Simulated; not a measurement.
## PbO (model structure): what the settings do to the optical spectrum

How far do the settings move the optical read-outs of PbO (model structure)? The cell was made here by substitution or stacking, whether or not such a phase is known.

Method: DFT, PBE, plane-wave PAW, default files, scalar-relativistic, independent-particle optical response without local fields.

### Step 1. Set-up

The cell holds 4 atoms: 2 Pb and 2 O. Its edges and angles: a = 4.352 Å, b = 3.458 Å, c = 29.225 Å, α = 90.0°, β = 90.0°, γ = 90.0°. All Sn replaced by Pb in a single layer of SnO. Vacuum lies along c. The height across the vacuum is the one that the program set for its solve, not the one typed.

As a file:

```cif
data_structure
_symmetry_space_group_name_H-M 'P 1'
_symmetry_Int_Tables_number 1
_cell_length_a 4.3517
_cell_length_b 3.4581
_cell_length_c 29.2253
_cell_angle_alpha 90.000
_cell_angle_beta 90.000
_cell_angle_gamma 90.000
_cell_volume 439.80
loop_
_atom_site_label
_atom_site_type_symbol
_atom_site_fract_x
_atom_site_fract_y
_atom_site_fract_z
_atom_site_occupancy
Pb1 Pb 0.00000 0.00000 0.36517 1
Pb2 Pb 0.50000 0.50000 0.27235 1
O3 O 0.27629 0.50000 0.34052 1
O4 O 0.77629 0.00000 0.29700 1
```

### Step 2. Relaxation

The structure was built or cut out here, so it is relaxed before any spectrum is computed.

This step: DFT, PBE, plane-wave PAW, default files, scalar-relativistic, relaxation.

input.yaml reads:

```yaml
crystal:
  lattice:
    - [4.35171835, 0.0, 0.0]
    - [0.0, 3.45811003, 0.0]
    - [0.0, 0.0, 18.63175157]
  atoms:
    - { symbol: Pb, position: [0.0, 0.0, 0.57279589] }
    - { symbol: Pb, position: [0.5, 0.5, 0.42720411] }
    - { symbol: O, position: [0.276287, 0.5, 0.53413646] }
    - { symbol: O, position: [0.776287, 0.0, 0.46586354] }
  periodic: [true, true, false]
kpoints:
  mp_grid: { grid: [6, 8, 1] }
scf:
  occupations: { method: fermi_dirac, width: 0.05 }
hamiltonian:
  xc: pbe
  pseudopotentials: { kind: paw }
output:
  forces: true
  stress: true
relax:
  f_tol: 0.02
  max_steps: 50
  cell: {}
```

The run is started by

```sh
$ dft run input.yaml --threads 4 --pin off --max-ram 8192MiB --backend cpu --events-out ev --progress --plain --runs-dir out
```

Numbers of over 12 decimals in the logs are rounded to 6 here.

Log:

```text
[...]
cell:  # Å, volume = 393.0085 Å³
    - [3.753748, 0.0, 0.0]
    - [0.0, 3.582437, 0.0]
    - [0.0, 0.0, 29.225260]
  atoms:
    - { symbol: Pb, position: [-0.051651, 0.0, 0.365554] }
    - { symbol: Pb, position: [0.448349, 0.500000, 0.271968] }
    - { symbol: O, position: [0.327938, 0.500000, 0.347232] }
    - { symbol: O, position: [0.827938, 0.0, 0.290290] }
[key lines of the parts left out:]
SCF converged after 7 iterations
Free energy (F): -24946.945966 eV
Fermi energy:    -3.498310 eV
P = ½ c Tr σ = -0.0087 N/m
```

It took 47 s on 4 threads of AMD EPYC 7R43, shared host; peak memory 0.81 GiB; 2.6 min of CPU time.

With the open boundary the program solves in a cell lengthened to 29.2 Å along the normal; volumes below are of that cell.

Step by step:

```tsv
step	energy less that of the first step (eV)	largest force component (eV/Å)	volume (Å³)
1	0.0000	0.2636	439.80
2	-0.0601	0.1350	450.95
3	-0.0717	0.1928	451.35
4	-0.0830	0.1027	447.01
5	-0.1254	0.0209	424.07
6	-0.1504	0.1265	402.61
7	-0.1568	0.0233	399.58
8	-0.1583	0.0018	396.80
9*	-0.1548	0.0022	396.80
10	-0.1568	0.0016	393.66
11*	-0.1557	0.0016	393.66
12	-0.1560	0.0005	393.01
13*	-0.1558	0.0005	393.01
```

Relaxation steps marked * repeat the geometry before them on a plane-wave basis chosen anew for their cell, so energy and pressure can jump there.

The run keeps the 4 symmetry operations that it works with, so distortions that break them were not tested.

```tsv
cell as run	before	after	change
a (Å)	4.352	3.754	-13.7 %
b (Å)	3.458	3.582	+3.6 %
```

The atoms that moved most (Å, along periodic axes as changes of fractional coordinates times the final cell, across vacuum about the mean position):

```tsv
atom	dx	dy	dz	length
O3	0.194	0.000	0.196	0.276
O4	0.194	0.000	-0.196	0.276
Pb1	-0.194	0.000	0.011	0.194
Pb2	-0.194	0.000	-0.011	0.194
```

The relaxed structure:

```xyz
4
Lattice="3.7537 0.0000 0.0000 0.0000 3.5824 0.0000 0.0000 0.0000 29.2253" Properties=species:S:1:pos:R:3
Pb   -0.1939    0.0000   10.6834
Pb    1.6830    1.7912    7.9483
O     1.2310    1.7912   10.1479
O     3.1079    0.0000    8.4838
```

The relaxation ends with a largest force component of 5.3e-4 eV/Å.

### Step 3. Spectrum

With the density converged, the vertical transitions are summed over the zone.

This step: DFT, PBE, plane-wave PAW, default files, scalar-relativistic, independent-particle optical response without local fields.

input.yaml reads:

```yaml
crystal:
  lattice:
    - [3.7537475573, 0.0, 0.0]
    - [0.0, 3.5824368916, 0.0]
    - [0.0, 0.0, 17.74]
  atoms:
    - { symbol: Pb, position: [-0.0516505991, 0.0, 0.5770873861] }
    - { symbol: Pb, position: [0.4483494009, 0.5, 0.4229126139] }
    - { symbol: O, position: [0.3279375991, 0.5, 0.5469033318] }
    - { symbol: O, position: [0.8279375991, 0.0, 0.4530966682] }
kpoints:
  mp_grid: { grid: [7, 8, 1] }
scf:
  occupations: { method: fixed }
hamiltonian:
  xc: pbe
  pseudopotentials: { kind: paw }
output:
  optics:
    e_range: [0, 12]
    de: 0.05
    sigma: 0.1
    nscf_kmesh: { grid: [12, 14, 1] }
    bands: { spectra_wanted_up_to: 12 }
```

Log:

```text
[...]
Crystal: 4 atoms, lattice volume = 238.560 Å³
Basis set: ecut = 420 eV, 4649 PW (Γ)
Bands: 24, of which v1, the nominal top of the filled ones, is band 20 counted from 1 (19 counted from 0)
[...]
k-points: 20 of 56 (time reversal used)
[...]
SCF 1 converged in 9 iterations: F = -24946.945761 eV  dr2 = 3.63e-12
[...]
SCF converged after 9 iterations
Free energy (F): -24946.945761 eV
[...]
Fermi energy:    -0.618271 eV
[...]
(head of the table of spectra)
# eps_inf(xx yy zz) = 3.023263 3.194325 2.571772
# eps_inf_bands = all
# eps_inf_summed_bands(xx yy zz) = 2.931057 3.103357 2.478593
# eps_inf_completed(xx yy zz) = 3.023263 3.194325 2.571772
# k_sum = mesh_cells
# eps2_relative_error = 0.0010
# eps_inf_relative_error = 0.0039
# f_sum_n_eff(xx yy zz) = 18.362225 18.576322 18.295914 of n_electrons = 40.000000
# f_sum_n_eff_momentum_only(xx yy zz) = 13.993755 14.104906 13.992300
# n_bands = 58
# n_bands_set_by = photon_energy
# valid_up_to_ev = 17.504072
# evaluated_top_ev = 37.250000
# all_electron_strengths = true
# band_completion = completed
# lanczos_steps = 10
# wanted_up_to_ev = 12.000000
# change_inside_cells = 0.0011 (estimated)
```

The job ended after 46 s (4 threads; peak memory 1.6 GiB; 3 min of CPU time).

Numbers from this step:

```
static polarisability along x                         : 2.856 Å
onset (0.5 % absorbance, or the direct gap if higher) : 2.585 eV
strongest absorbance peak                             : 3.719 eV
peak absorbance                                       : 14.73 %
least direct gap on the mesh                          : 2.585 eV
bands summed                                          : 58
spectra valid up to                                   : 17.50 eV
program's estimate of the k-sum error in Im epsilon   : 0.1 %
electrons in the f-sum                                : 18.36
```

The absorbance of the free sheet has structure finer than the step of the table below, so its rows give means over 0.25 eV, whole bins alone (the curve runs from 0 to 12 eV). Peaks (eV: height): E ∥ x 3.700: 14.6, 4.600: 9.07, 5.650: 14.1, 7.200: 12.0, 10.050: 9.34; E ∥ y 3.700: 16.5, 5.650: 16.0, 6.800: 13.6, 7.650: 11.4, 10.100: 9.27.

The absorbance of the free sheet by photon energy; means over each step:

```tsv
photon energy (eV)	E ∥ x (%)	E ∥ y (%)
2.00	0	0
2.25	0.00151	1.7e-5
2.50	1.11	0.0378
2.75	4.51	1.87
3.00	4.87	6.42
3.25	5.76	7.59
3.50	8.60	10.4
3.75	13.4	15.3
4.00	9.96	11.5
4.25	7.10	9.53
4.50	8.27	10.3
4.75	7.92	9.76
5.00	6.22	7.23
5.25	7.65	7.80
5.50	11.2	11.7
5.75	12.9	13.2
6.00	6.68	6.05
6.25	6.63	7.98
6.50	9.55	10.6
6.75	9.72	12.9
7.00	10.3	12.3
7.25	11.4	9.17
7.50	11.3	10.3
7.75	8.52	10.8
8.00	6.45	9.99
8.25	6.11	8.97
8.50	6.25	8.01
8.75	6.61	6.96
9.00	4.82	3.65
9.25	5.97	3.51
9.50	6.38	5.42
9.75	6.79	7.12
10.00	8.55	8.21
10.25	7.45	7.84
10.50	6.62	6.46
10.75	6.09	5.78
11.00	3.98	4.75
11.25	4.00	3.61
11.50	5.02	4.12
11.75	5.08	3.96
```

### Step 4. Line width, 0.03 eV

Only the lines' width or shape changes, not the transitions.

Changes to input.yaml since step 3:

```diff
@@ -21,3 +21,3 @@
     de: 0.05
-    sigma: 0.1
+    sigma: 0.03
     nscf_kmesh: { grid: [12, 14, 1] }
```

Log:

```text
[...]
Crystal: 4 atoms, lattice volume = 238.560 Å³
Basis set: ecut = 420 eV, 4649 PW (Γ)
Bands: 24, of which v1, the nominal top of the filled ones, is band 20 counted from 1 (19 counted from 0)
[...]
k-points: 20 of 56 (time reversal used)
[...]
SCF 1 converged in 9 iterations: F = -24946.945761 eV  dr2 = 3.63e-12
[...]
SCF converged after 9 iterations
Free energy (F): -24946.945761 eV
[...]
Fermi energy:    -0.618271 eV
[...]
(head of the table of spectra)
# eps_inf(xx yy zz) = 3.022729 3.193775 2.571627
# eps_inf_bands = all
# eps_inf_summed_bands(xx yy zz) = 2.928346 3.100598 2.476275
# eps_inf_completed(xx yy zz) = 3.022729 3.193775 2.571627
# k_sum = mesh_cells
# eps2_relative_error = 0.0008
# eps_inf_relative_error = 0.0039
# f_sum_n_eff(xx yy zz) = 18.087577 18.292754 18.048019 of n_electrons = 40.000000
# f_sum_n_eff_momentum_only(xx yy zz) = 13.827461 13.944010 13.853915
# n_bands = 57
# n_bands_set_by = photon_energy
# valid_up_to_ev = 17.685219
# evaluated_top_ev = 36.550000
# all_electron_strengths = true
# band_completion = completed
# lanczos_steps = 10
# wanted_up_to_ev = 12.000000
# change_inside_cells = 0.0014 (estimated)
```

It took 49 s on 4 threads; peak memory 1.6 GiB.

This step gave:

- static polarisability along x: 2.855 Å
- strongest absorbance peak: 3.703 eV
- peak absorbance: 17.84 %
- bands summed: 57
- spectra valid up to: 17.69 eV
- program's estimate of the k-sum error in Im epsilon: 0.08 %
- electrons in the f-sum: 18.09

The absorbance of the free sheet, E ∥ x has structure finer than the step of the table below, so its rows give means over 0.5 eV, whole bins alone (the curve runs from 0 to 12 eV). Peaks (eV: height): base run 3.70: 14.6, 4.60: 9.07, 5.65: 14.1, 7.20: 12.0, 10.05: 9.34; line width, 0.03 eV 3.70: 17.8, 4.60: 10.7, 5.70: 16.0, 6.80: 11.4, 7.20: 13.1, 7.45: 12.8, 10.05: 10.2.

The runs together, line E ∥ x. Table of absorbance of the free sheet, E ∥ x by photon energy; means over each step:

```tsv
photon energy (eV)	base run (%)	line width, 0.03 eV (%)
2.0	0	0
2.5	1.63	1.64
3.0	4.96	4.93
3.5	9.30	9.43
4.0	10.0	9.85
4.5	7.99	8.01
5.0	6.64	6.54
5.5	11.2	11.4
6.0	7.61	7.31
6.5	9.11	9.16
7.0	10.6	10.8
7.5	10.8	10.8
8.0	6.67	6.60
8.5	6.34	6.35
9.0	5.38	5.32
9.5	6.41	6.42
10.0	8.00	8.02
10.5	6.64	6.63
11.0	4.36	4.31
11.5	4.81	4.80
```

The static polarisability stays at 2.86 Å, the least direct gap stays at 2.58 eV, the onset stays at 2.58 eV and the strongest peak goes from 3.72 to 3.70 eV, at about the same cost.

### Step 5. Biaxial strain, x -4.0 %, y -4.0 %

How does the response follow a deformation of the cell?

input.yaml, the sections that differ from step 4:

```yaml
crystal:
  lattice:
    - [3.603597655, 0.0, 0.0]
    - [0.0, 3.4391394159, 0.0]
    - [0.0, 0.0, 17.74]
  atoms:
    - { symbol: Pb, position: [-0.0516505991, 0.0, 0.5770873861] }
    - { symbol: Pb, position: [0.4483494009, 0.5, 0.4229126139] }
    - { symbol: O, position: [0.3279375991, 0.5, 0.5469033318] }
    - { symbol: O, position: [0.8279375991, 0.0, 0.4530966682] }
output:
  optics:
    e_range: [0, 12]
    de: 0.05
    sigma: 0.1
    nscf_kmesh: { grid: [14, 14, 1] }
    bands: { spectra_wanted_up_to: 12 }
# kpoints, scf, hamiltonian: as in step 4
```

Log:

```text
[...]
Crystal: 4 atoms, lattice volume = 219.857 Å³
Basis set: ecut = 420 eV, 4257 PW (Γ)
Bands: 24, of which v1, the nominal top of the filled ones, is band 20 counted from 1 (19 counted from 0)
[...]
k-points: 20 of 56 (time reversal used)
[...]
SCF 1 converged in 9 iterations: F = -24946.782172 eV  dr2 = 7.97e-12
[...]
SCF converged after 9 iterations
Free energy (F): -24946.782172 eV
[...]
Fermi energy:    -0.263943 eV
[...]
(head of the table of spectra)
# eps_inf(xx yy zz) = 3.084689 3.245265 2.584459
# eps_inf_bands = all
# eps_inf_summed_bands(xx yy zz) = 2.982651 3.145002 2.482154
# eps_inf_completed(xx yy zz) = 3.084689 3.245265 2.584459
# k_sum = mesh_cells
# eps2_relative_error = 0.0011
# eps_inf_relative_error = 0.0039
# f_sum_n_eff(xx yy zz) = 18.255838 18.489726 18.184192 of n_electrons = 40.000000
# f_sum_n_eff_momentum_only(xx yy zz) = 13.812910 13.981736 13.885279
# n_bands = 55
# n_bands_set_by = photon_energy
# valid_up_to_ev = 17.727218
# evaluated_top_ev = 38.000000
# all_electron_strengths = true
# band_completion = completed
# lanczos_steps = 11
# wanted_up_to_ev = 12.000000
# change_inside_cells = 0.0021 (estimated)
```

It took 46 s on 4 threads; peak memory 1.5 GiB; 3 min of CPU time.

Numbers from this step:

- static polarisability along x: 2.943 Å
- onset (0.5 % absorbance, or the direct gap if higher): 2.634 eV
- strongest absorbance peak: 6.013 eV
- peak absorbance: 16.12 %
- least direct gap on the mesh: 2.634 eV
- bands summed: 55
- spectra valid up to: 17.73 eV
- program's estimate of the k-sum error in Im epsilon: 0.11 %
- electrons in the f-sum: 18.26

The atoms keep their fractional positions in the strained cell; they aren't relaxed.

The absorbance of the free sheet, E ∥ x has structure finer than the step of the table below, so its rows give means over 0.5 eV, whole bins alone (the curve runs from 0 to 12 eV). Peaks (eV: height): base run 3.70: 14.6, 4.60: 9.07, 5.65: 14.1, 7.20: 12.0, 10.05: 9.34; biaxial strain, x -4.0 %, y -4.0 % 3.85: 15.0, 6.00: 16.1, 8.15: 12.1, 10.40: 11.1.

The runs together, line E ∥ x. Absorbance of the free sheet, E ∥ x against photon energy; means over each step:

```tsv
photon energy (eV)	base run (%)	biaxial strain, x -4.0 %, y -4.0 % (%)
2.0	0	0
2.5	1.63	1.23
3.0	4.96	5.10
3.5	9.30	7.35
4.0	10.0	11.7
4.5	7.99	7.56
5.0	6.64	7.76
5.5	11.2	9.17
6.0	7.61	13.8
6.5	9.11	5.75
7.0	10.6	9.73
7.5	10.8	10.3
8.0	6.67	11.3
8.5	6.34	8.29
9.0	5.38	6.96
9.5	6.41	7.10
10.0	8.00	7.41
10.5	6.64	9.80
11.0	4.36	7.18
11.5	4.81	4.44
```

The static polarisability goes from 2.86 to 2.94 Å, the least direct gap goes from 2.58 to 2.63 eV, the onset goes from 2.58 to 2.63 eV and the strongest peak, at 3.72 eV before, now lies at 6.01 eV (another peak of like height takes the lead), at about the same cost.

### Step 6. One more variant

In this try the input is made faulty on purpose, to show what that does.

Changes to input.yaml since step 5:

```diff
@@ -2,4 +2,4 @@
   lattice:
-    - [3.603597655, 0.0, 0.0]
-    - [0.0, 3.4391394159, 0.0]
+    - [3.7537475573, 0.0, 0.0]
+    - [0.0, 3.5824368916, 0.0]
     - [0.0, 0.0, 17.74]
@@ -14,2 +14,3 @@
   occupations: { method: fixed }
+  max_iter: 60
 hamiltonian:
@@ -21,4 +22,4 @@
     de: 0.05
-    sigma: 0.1
-    nscf_kmesh: { grid: [14, 14, 1] }
+    sigma: 1.5
+    nscf_kmesh: { grid: [12, 14, 1] }
     bands: { spectra_wanted_up_to: 12 }
```

Log:

```text
[...]
Crystal: 4 atoms, lattice volume = 238.560 Å³
Basis set: ecut = 420 eV, 4649 PW (Γ)
Bands: 24, of which v1, the nominal top of the filled ones, is band 20 counted from 1 (19 counted from 0)
Symmetry: 4 space group operations
[...]
k-points: 20 of 56 (time reversal used)
[...]
SCF iter   1: F=—  HF=-24946.942097 eV  |F-HF|=—  |Δ(HF+E_count)|=         —  Δρ=1.02e-3  dr2=2.33e-3  ethr=1.77e-3  ⟨swp⟩=5.0  Hψ=2147  notcnv=0  defer=34
[...]
SCF iter   9: F=-24946.945761 eV  HF=-24946.945761 eV  |F-HF|=1.09e-11  |Δ(HF+E_count)|=  6.55e-11  Δρ=3.74e-8  dr2=3.63e-12  ethr=1.00e-12  ⟨swp⟩=8.1  Hψ=2236  notcnv=0
SCF 1 converged in 9 iterations: F = -24946.945761 eV  dr2 = 3.63e-12
[...]
NSCF: frozen V_eff on 56 k-points
[...]
output.optics: what the bands over the 79 summed would add to eps1, eps2 and the energy-loss function is held between a lower and an upper bound (7 Lanczos steps). eps1, eps2 and their loss function (loss_summed_bands) are given on every row as the summed bands alone make them. Along an axis, on a row where the two bounds hold the loss function to about 1 % of the greater of itself and 0.5 % of |1/eps|, its cell (loss_completed) is given, with the completed eps1 and eps2 that it is formed of (a cell that is left empty reads nan in the table and null in the record). The two bounds hold it so along every axis on all 241 rows up to 12.000 eV. [rest of the remark cut]
SCF converged after 9 iterations
Free energy (F): -24946.945761 eV
[...]
Internal energy: -24946.945761 eV  (E = F + TS)
E sigma→0 (E₀):  -24946.945761 eV
Fermi energy:    -0.618271 eV
[...]
--- Band table (eV; the first three rows and the last of 20) ---
  k-point 0: bands = [... 16 lower, -2.7818, -1.8164, -1.5665, -0.6183, 2.6161, 2.8657, 4.3160, 4.8749]
  k-point 1: bands = [... 16 lower, -2.6827, -1.6372, -1.5474, -0.6701, 2.8001, 3.0131, 4.4505, 5.0532]
  k-point 2: bands = [... 16 lower, -2.4017, -1.5494, -1.2114, -0.8258, 3.1466, 3.2706, 4.0112, 4.7396]
  k-point 19: bands = [... 16 lower, -2.8790, -2.8790, -1.3381, -1.3381, 3.8451, 3.8451, 4.3250, 4.3250]
```

Wall time 52 s (4 threads); peak memory 1.6 GiB; 3.4 min of CPU time.

The run finished. A setting was moved off its sound value on purpose, so it serves as a test and not as the result.

The fault put into the input: lines several electronvolts wide (output.optics.sigma = 1.5).

The base run's input doesn't have this fault.

The static polarisability goes from 2.86 to 3.09 Å, the least direct gap stays at 2.58 eV and the strongest peak, at 3.72 eV before, now lies at 6.48 eV, at about the same cost. The lines are 1.5 eV wide here and 0.1 eV there, which moves peaks by itself.

The absorbance of the free sheet, E ∥ x has structure finer than the step of the table below, so its rows give means over 0.25 eV, whole bins alone (the curve runs from 0 to 12 eV). Peaks (eV: height): sound run 3.700: 14.6, 4.600: 9.07, 5.650: 14.1, 7.200: 12.0, 10.050: 9.34; this run 6.500: 9.34.

The runs together, line E ∥ x. Absorbance of the free sheet, E ∥ x against photon energy; means over each step:

```tsv
photon energy (eV)	sound run (%)	this run (%)
0.25	0	0.00568
0.50	0	0.0241
0.75	0	0.0642
1.00	0	0.141
1.25	0	0.274
1.50	0	0.488
1.75	0	0.809
2.00	0	1.26
2.25	0.00151	1.84
2.50	1.11	2.56
2.75	4.51	3.38
3.00	4.87	4.27
3.25	5.76	5.18
3.50	8.60	6.03
3.75	13.4	6.81
4.00	9.96	7.46
4.25	7.10	7.98
4.50	8.27	8.37
4.75	7.92	8.65
5.00	6.22	8.86
5.25	7.65	9.00
5.50	11.2	9.12
5.75	12.9	9.21
6.00	6.68	9.28
6.25	6.63	9.33
6.50	9.55	9.34
6.75	9.72	9.31
7.00	10.3	9.22
7.25	11.4	9.07
7.50	11.3	8.86
7.75	8.52	8.58
8.00	6.45	8.27
8.25	6.11	7.94
8.50	6.25	7.61
8.75	6.61	7.32
9.00	4.82	7.08
9.25	5.97	6.88
9.50	6.38	6.72
9.75	6.79	6.59
10.00	8.55	6.46
10.25	7.45	6.34
10.50	6.62	6.21
10.75	6.09	6.07
11.00	3.98	5.92
11.25	4.00	5.79
11.50	5.02	5.67
11.75	5.08	5.57
```

(Part 1 of 2 ends here.)

[Logs are printed without paths, hosts, clocks, repeated set-up lines and the standing remarks that a program may print on its own settings, such as how far it seeks lower states.]

[Hosts, paths, dates, database ids (printed as entryN), source tags and the programs' standing remarks are cut or masked in the printed files.]
